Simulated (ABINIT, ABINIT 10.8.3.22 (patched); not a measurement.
## Completion of the band sum in GW: BN (Qingsongite)

Aim: few bands, with and without a completion of the sum over empty states, for BN (Qingsongite).

Calculated with ABINIT 10.8.3.22 (patched build); PBE and many-body steps on it, plane waves.

**1. The starting structure**

The structure is cubic, space group F-43m (No. 216). Conventional cell: a = 3.615 Å, b = 3.615 Å, c = 3.615 Å, α = 90.00°, β = 90.00°, γ = 90.00°. B has 4 N at 1.57 Å nearest. Nearest to N lie 4 B at 1.57 Å. Farther neighbours and most contacts between anions are not listed.

The cell and positions come from the Crystallography Open Database and are kept as given unless a step says otherwise.

**2. Empty states on the mesh, 6×6×6 mesh, 43 bands**

This step: ABINIT 10.8.3.22 (patched build); DFT, PBE, plane waves, norm-conserving pseudopotentials.

The sums over transitions need many empty states on a uniform mesh; this step solves for them.

The input, run.abi:

```
acell 3*1.0 Angstrom
rprim 
  -0.000000000000 1.807500000000 1.807500000000
  1.807500000000 0.000000000000 1.807500000000
  1.807500000000 1.807500000000 -0.000000000000
ntypat 2
znucl 5 7
natom 2
typat 1 2
xred 
  0.000000000000 0.000000000000 0.000000000000
  0.250000000000 0.250000000000 0.250000000000
pp_dirpath "pseudos"
pseudos "B.upf, N.upf"
ecut 36
ngkpt 6 6 6
nshiftk 1
shiftk 0 0 0
kptopt 1
chksymbreak 0
iscf -2
irdden 1
istwfk *1
nband 43
nbdbuf 4
tolwfr 1e-09
nstep 60
prtvol 0
indata_prefix "in"
outdata_prefix "out"
tmpdata_prefix "tmp"
```

Command:

```sh
$ abinit run.abi > log
```

Numbers of over 12 decimals in the logs are rounded to 6 here.

Output:

```text
.Version 10.8.3.22 of ABINIT. v10.8.2 released Aug 2026.

 Symmetries : space group F-4 3 m (#216); Bravais cF (face-center cubic)
[... echo of the input left out ...]
== DATASET  1 ==================================================================
-   mpi_nproc: 1, omp_nthreads: -1 (-1 if OMP is not activated)

--- !DatasetInfo
iteration_state: {dtset: 1, }
dimensions: {natom: 2, nkpt: 16, mband: 43, nsppol: 1, nspinor: 1, nspden: 1, mpw: 869, }
cutoff_energies: {ecut:  36.0, pawecutdg:  -1.0, }
[...]
3.04139    3.04139    3.20339    3.20339    3.20339    3.44987    3.94319    3.94319
   3.94319    4.12956    4.12956    4.15036    4.15036    4.15036    4.20383    4.20383
   4.29423    4.29432    4.29438
 prteigrs : prtvol=0 or 1, do not print more k-points.

== END DATASET(S) ==============================================================
================================================================================

 -outvars: echo values of variables after computation  --------
            nband          43
             nkpt          16
          spgroup         216
 [... the other variables as echoed above ...]

 Calculation completed.
```

Run time: 19 s. Hardware: 1 MPI rank of Arm Neoverse N1, shared host; peak memory 0.06 GiB.

This step gave:

* gap: 4.535 eV
* k of the valence top: 0, 0, 0
* k of the conduction bottom: 0.5, 0.5, 0
* least direct gap: 8.878 eV
* k points computed: 16
* lowest point of the top converged band, above the valence top: 98.9300 eV

On this mesh the gap is 4.535 eV.

The density comes from a self-consistent run that is not shown.

**3. Screening, 6×6×6 mesh, 39 bands, screening to 152.4 eV**

The RPA dielectric matrix is built and inverted for each q.

This step: RPA screening on PBE, plane waves, norm-conserving pseudopotentials.

Edit run.abi of step 2 so:

```diff
@@ -20,10 +20,11 @@
 chksymbreak 0
-iscf -2
-irdden 1
 istwfk *1
-nband 43
-nbdbuf 4
-tolwfr 1e-09
-nstep 60
-prtvol 0
+occopt 1
+irdwfk 1
+optdriver 3
+nband 39
+ecuteps 5.6
+inclvkb 2
+awtr 1
+symchi 1
 indata_prefix "in"
```

Command:

```sh
$ abinit run.abi > log
```

Output:

```text
.Version 10.8.3.22 of ABINIT. v10.8.2 released Aug 2026.

 Symmetries : space group F-4 3 m (#216); Bravais cF (face-center cubic)
[... echo of the input left out ...]
== DATASET  1 ==================================================================
-   mpi_nproc: 1, omp_nthreads: -1 (-1 if OMP is not activated)

--- !DatasetInfo
iteration_state: {dtset: 1, }
dimensions: {natom: 2, nkpt: 16, mband: 39, nsppol: 1, nspinor: 1, nspden: 1, mpw: 869, }
cutoff_energies: {ecut:  36.0, pawecutdg:  -1.0, }
electrons: {nelect:   8.00000000E+00, charge:   0.00000000E+00, occopt:   1.00000000E+00, tsmear:   1.00000000E-02, }

 SCREENING: Calculation of the susceptibility and dielectric matrices

 Based on a program developped by R.W. Godby, V. Olevano, G. Onida, and L. Reining.
 Incorporated in ABINIT by V. Olevano, G.-M. Rignanese, and M. Torrent.
.Using double precision arithmetic ; gwpc =  8

[... cell and pseudopotentials left out ...]
--------------------------------------------------------------------------------

 ==== K-mesh for the wavefunctions ====
 Number of points in the irreducible wedge :    16
[... list of points left out ...]
 Together with 24 symmetry operations and time-reversal symmetry
 yields   216 points in the full Brillouin Zone.

 ==== Q-mesh for the screening function ====
 Number of points in the irreducible wedge :    16
[... list of points left out ...]
 Together with 24 symmetry operations and time-reversal symmetry
 yields   216 points in the full Brillouin Zone.

 setmesh: FFT mesh size selected  =    18x   18x   18
          total number of points  =         5832

 vcoul_init : cutoff-mode = AUXILIARY_FUNCTION
 q-points for optical limit:   1
     1)      0.000010    0.000020    0.000030

- screening: taking advantage of time-reversal symmetry
- Maximum band index for partially occupied states nbvw = 4
- Remaining bands to be divided among processors   nbcw = 35
- Number of bands treated by each node ~35

 Number of electrons calculated from density =    8.0000; Expected =    8.0000
 average of density, n =  0.100376
 r_s =    1.3348
 omega_plasma =   30.5612 [eV]

 calculating chi0 at frequencies [eV] :
  1    0.000000E+00    0.000000E+00
  2    0.000000E+00    3.056116E+01

--------------------------------------------------------------------------------
  q-point number  1        q = ( 0.000000, 0.000000, 0.000000) [r.l.u.]
--------------------------------------------------------------------------------
[... chi0 elements left out ...]
 For q-point:  0.000010 0.000020 0.000030
  dielectric constant =   4.3966
  dielectric constant without local fields =   4.7415

  Average fulfillment of the sum rule on Im[epsilon] for q-point    1 :     75.07  [%]
[... wings left out ...]
  q-point number  2        q = ( 0.166667, 0.000000, 0.000000) [r.l.u.]
--------------------------------------------------------------------------------
[... chi0 elements left out ...]
  Average fulfillment of the sum rule on Im[epsilon] for q-point    2 :     92.29  [%]

 [... 14 further q-points ...]
```

Elapsed: 29 s, on 1 MPI rank; peak memory 0.12 GiB.

Numbers from this step:

```yaml
eps_infinity_with_local_fields_on_this_mesh_along_the_program_s_q_direction: 4.397
the_same_without_local_fields: 4.742
plasma_frequency: 30.56 eV
plane_waves_in_the_screening_matrix: 59
```

Local fields lower ε∞ by 7 %. On a Γ-centred mesh this coarse the value itself is usually too large, while a short band sum pulls it down.

**4. 39 bands**

The self-energy is evaluated for the states that the input lists, and the levels follow from it, in one-shot runs by the linearised quasiparticle equation.

This step: G0W0 on PBE, plane waves, norm-conserving pseudopotentials.

Edit run.abi of step 3 so:

```diff
@@ -23,8 +23,17 @@
 irdwfk 1
-optdriver 3
+optdriver 4
 nband 39
+gwcalctyp 0
+ecutsigx 36
+symsigma 1
+nkptgw 2
+kptgw 
+  0.0000000000 0.0000000000 0.0000000000
+  0.5000000000 0.5000000000 0.0000000000
+bdgw 
+  2 7
+  3 6
 ecuteps 5.6
-inclvkb 2
-awtr 1
-symchi 1
+irdscr 1
+ppmodel 1
 indata_prefix "in"
```

Command:

```sh
$ abinit run.abi > log
```

Output:

```text
.Version 10.8.3.22 of ABINIT. v10.8.2 released Aug 2026.

 Symmetries : space group F-4 3 m (#216); Bravais cF (face-center cubic)
[... echo of the input left out ...]
== DATASET  1 ==================================================================
-   mpi_nproc: 1, omp_nthreads: -1 (-1 if OMP is not activated)

--- !DatasetInfo
iteration_state: {dtset: 1, }
dimensions: {natom: 2, nkpt: 16, mband: 39, nsppol: 1, nspinor: 1, nspden: 1, mpw: 869, }
cutoff_energies: {ecut:  36.0, pawecutdg:  -1.0, }
electrons: {nelect:   8.00000000E+00, charge:   0.00000000E+00, occopt:   1.00000000E+00, tsmear:   1.00000000E-02, }

 SIGMA: Calculation of the GW corrections

 Based on a program developped by R.W. Godby, V. Olevano, G. Onida, and L. Reining.
 Incorporated in ABINIT by V. Olevano, G.-M. Rignanese, and M. Torrent.
.Using double precision arithmetic ; gwpc =  8

[... cell and pseudopotentials left out ...]
--------------------------------------------------------------------------------

 ==== K-mesh for the wavefunctions ====
 Number of points in the irreducible wedge :    16
[... list of points left out ...]
 Together with 24 symmetry operations and time-reversal symmetry
 yields   216 points in the full Brillouin Zone.

 ==== Q-mesh for screening function ====
 Number of points in the irreducible wedge :    16
[... list of points left out ...]
 Together with 24 symmetry operations and time-reversal symmetry
 yields   216 points in the full Brillouin Zone.

 vcoul_init : cutoff-mode = AUXILIARY_FUNCTION
 q-points for optical limit:   1
     1)      0.000010    0.000020    0.000030
 setmesh: FFT mesh size selected  =    25x   25x   25
          total number of points  =        15625

 Number of electrons calculated from density =    8.0000; Expected =    8.0000
 average of density, n =  0.100376
 r_s =    1.3348
 omega_plasma =   30.5612 [eV]

 === KS Band Gaps ===
  >>>> For spin  1
   Minimum direct gap =   8.8782 [eV], located at k-point      :   0.0000  0.0000  0.0000
   Fundamental gap    =   4.5349 [eV], Top of valence bands at :   0.0000  0.0000  0.0000
                                       Bottom of conduction at :   0.5000  0.5000  0.0000
 SIGMA fundamental parameters:
 PLASMON POLE MODEL  1
 number of plane-waves for SigmaX                  869
 number of plane-waves for SigmaC and W             59
 number of plane-waves for wavefunctions           869
 number of bands                                    39
 number of independent spin polarizations            1
 number of spinorial components                      1
 number of k-points in IBZ                          16
 number of q-points in IBZ                          16
 number of symmetry operations                      24
 number of k-points in BZ                          216
 number of q-points in BZ                          216
 number of frequencies for dSigma/dE                 9
 frequency step for dSigma/dE [eV]                0.25
 number of omega for Sigma on real axis              0
 max omega for Sigma on real axis  [eV]           0.00
 zcut for avoiding poles [eV]                     0.10

 EPSILON^-1 parameters (SCR file):
 dimension of the eps^-1 matrix on file             59
 dimension of the eps^-1 matrix used                59
 number of plane-waves for wavefunctions           869
 number of bands                                    39
 number of q-points in IBZ                          16
 number of frequencies                               2
 number of real frequencies                          1
 number of imag frequencies                          1

 matrix elements of self-energy operator (all in [eV])

 Perturbative Calculation

--- !SelfEnergy_ee
iteration_state: {dtset: 1, }
kpoint     : [   0.000,    0.000,    0.000, ]
spin       : 1
KS_gap     :    8.878
QP_gap     :   10.862
Delta_QP_KS:    1.984
data: !SigmaeeData |
     Band     E0 <VxcDFT>   SigX SigC(E0)      Z dSigC/dE  Sig(E)    E-E0       E
        2   8.220 -18.521 -22.105   2.840   0.829  -0.206 -19.138  -0.618   7.603
        3   8.220 -18.521 -22.105   2.840   0.829  -0.206 -19.138  -0.618   7.603
        4   8.220 -18.521 -22.105   2.840   0.829  -0.206 -19.138  -0.618   7.603
        5  17.099 -13.778  -7.120  -5.037   0.843  -0.186 -12.411   1.366  18.465
        6  17.099 -13.778  -7.120  -5.037   0.843  -0.186 -12.411   1.366  18.465
        7  17.099 -13.778  -7.120  -5.037   0.843  -0.186 -12.411   1.366  18.465

--- !SelfEnergy_ee
iteration_state: {dtset: 1, }
kpoint     : [   0.500,    0.500,    0.000, ]
spin       : 1
KS_gap     :    9.442
QP_gap     :   11.348
Delta_QP_KS:    1.906
data: !SigmaeeData |
     Band     E0 <VxcDFT>   SigX SigC(E0)      Z dSigC/dE  Sig(E)    E-E0       E
        3   3.313 -16.496 -21.664   3.760   0.819  -0.221 -17.649  -1.153   2.160
        4   3.313 -16.496 -21.664   3.760   0.819  -0.221 -17.649  -1.153   2.160
        5  12.755 -12.569  -7.356  -4.332   0.855  -0.170 -11.816   0.753  13.508
        6  17.562 -12.695  -6.758  -4.893   0.851  -0.175 -11.807   0.888  18.450

== END DATASET(S) ==============================================================
================================================================================

 -outvars: echo values of variables after computation  --------
           etotal      0.0000000000E+00
            nband          39
             nkpt          16
          spgroup         216
 [... the other variables as echoed above ...]

 Calculation completed.
```

Run time: 6 s. Hardware: 1 MPI rank; peak memory 0.12 GiB.

Numbers from this step:

```yaml
g0w0_gap_on_the_points_computed: 5.905 eV
starting_gap_on_the_mesh: 4.535 eV
k_of_the_valence_top: 0, 0, 0
k_of_the_conduction_bottom: 0.5, 0.5, 0
z_at_the_valence_top: 0.829
z_at_the_conduction_bottom: 0.855
least_direct_g0w0_gap_on_the_computed_points: 10.86 eV
```

The gap on the mesh goes from 4.54 eV to 5.90 eV, a correction of +1.37 eV.

**5. Screening, 6×6×6 mesh, 12 bands, screening to 152.4 eV**

This step: RPA screening on PBE, plane waves, norm-conserving pseudopotentials.

Edit run.abi of step 4 so:

```diff
@@ -23,17 +23,8 @@
 irdwfk 1
-optdriver 4
-nband 39
-gwcalctyp 0
-ecutsigx 36
-symsigma 1
-nkptgw 2
-kptgw 
-  0.0000000000 0.0000000000 0.0000000000
-  0.5000000000 0.5000000000 0.0000000000
-bdgw 
-  2 7
-  3 6
+optdriver 3
+nband 12
 ecuteps 5.6
-irdscr 1
-ppmodel 1
+inclvkb 2
+awtr 1
+symchi 1
 indata_prefix "in"
```

Command:

```sh
$ abinit run.abi > log
```

Output:

```text
.Version 10.8.3.22 of ABINIT. v10.8.2 released Aug 2026.

 Symmetries : space group F-4 3 m (#216); Bravais cF (face-center cubic)
[... echo of the input left out ...]
== DATASET  1 ==================================================================
-   mpi_nproc: 1, omp_nthreads: -1 (-1 if OMP is not activated)

--- !DatasetInfo
iteration_state: {dtset: 1, }
dimensions: {natom: 2, nkpt: 16, mband: 12, nsppol: 1, nspinor: 1, nspden: 1, mpw: 869, }
cutoff_energies: {ecut:  36.0, pawecutdg:  -1.0, }
electrons: {nelect:   8.00000000E+00, charge:   0.00000000E+00, occopt:   1.00000000E+00, tsmear:   1.00000000E-02, }

 SCREENING: Calculation of the susceptibility and dielectric matrices

 Based on a program developped by R.W. Godby, V. Olevano, G. Onida, and L. Reining.
 Incorporated in ABINIT by V. Olevano, G.-M. Rignanese, and M. Torrent.
.Using double precision arithmetic ; gwpc =  8

[... cell and pseudopotentials left out ...]
--------------------------------------------------------------------------------

 ==== K-mesh for the wavefunctions ====
 Number of points in the irreducible wedge :    16
[... list of points left out ...]
 Together with 24 symmetry operations and time-reversal symmetry
 yields   216 points in the full Brillouin Zone.

 ==== Q-mesh for the screening function ====
 Number of points in the irreducible wedge :    16
[... list of points left out ...]
 Together with 24 symmetry operations and time-reversal symmetry
 yields   216 points in the full Brillouin Zone.

 setmesh: FFT mesh size selected  =    18x   18x   18
          total number of points  =         5832

 vcoul_init : cutoff-mode = AUXILIARY_FUNCTION
 q-points for optical limit:   1
     1)      0.000010    0.000020    0.000030

- screening: taking advantage of time-reversal symmetry
- Maximum band index for partially occupied states nbvw = 4
- Remaining bands to be divided among processors   nbcw = 8
- Number of bands treated by each node ~8

 Number of electrons calculated from density =    8.0000; Expected =    8.0000
 average of density, n =  0.100376
 r_s =    1.3348
 omega_plasma =   30.5612 [eV]

 calculating chi0 at frequencies [eV] :
  1    0.000000E+00    0.000000E+00
  2    0.000000E+00    3.056116E+01

--------------------------------------------------------------------------------
  q-point number  1        q = ( 0.000000, 0.000000, 0.000000) [r.l.u.]
--------------------------------------------------------------------------------
[... chi0 elements left out ...]
 For q-point:  0.000010 0.000020 0.000030
  dielectric constant =   4.3730
  dielectric constant without local fields =   4.6975

  Average fulfillment of the sum rule on Im[epsilon] for q-point    1 :     18.99  [%]
[... wings left out ...]
  q-point number  2        q = ( 0.166667, 0.000000, 0.000000) [r.l.u.]
--------------------------------------------------------------------------------
[... chi0 elements left out ...]
  Average fulfillment of the sum rule on Im[epsilon] for q-point    2 :     71.90  [%]

 [... 14 further q-points ...]
```

Elapsed: 8.7 s, on 1 MPI rank; peak memory 0.09 GiB.

This step gave:

| Quantity | Value |
| --- | --- |
| ε∞ with local fields, on this mesh, along the program's q direction | 4.373 |
| the same without local fields | 4.697 |
| plasma frequency | 30.56 eV |
| plane waves in the screening matrix | 59 |

(Continued in part 2 of 2.)

[Paths, hosts, dates, memory and timing lines, banners, echoed tables and standing remarks are left out of the program output.]

[Logs are printed without paths, hosts, clocks, repeated set-up lines and the standing remarks that a program may print on its own settings, such as how far it seeks lower states.]

[Runs of the session that timed out or met a known fault of the program may be left out.]

[Hosts, paths, dates, database ids (printed as entryN), source tags and the programs' standing remarks are cut or masked in the printed files.]

[G0W0 gaps are taken among the corrected bands and points alone; a level outside them can change the order at an edge.]

[Where the unnamed code stands beside ABINIT at settings called matched, ABINIT's density can come from a denser mesh and the files from another edition; pairs whose starting gaps differed by over 0.03 eV were left out, so agreement reads better than it is.]
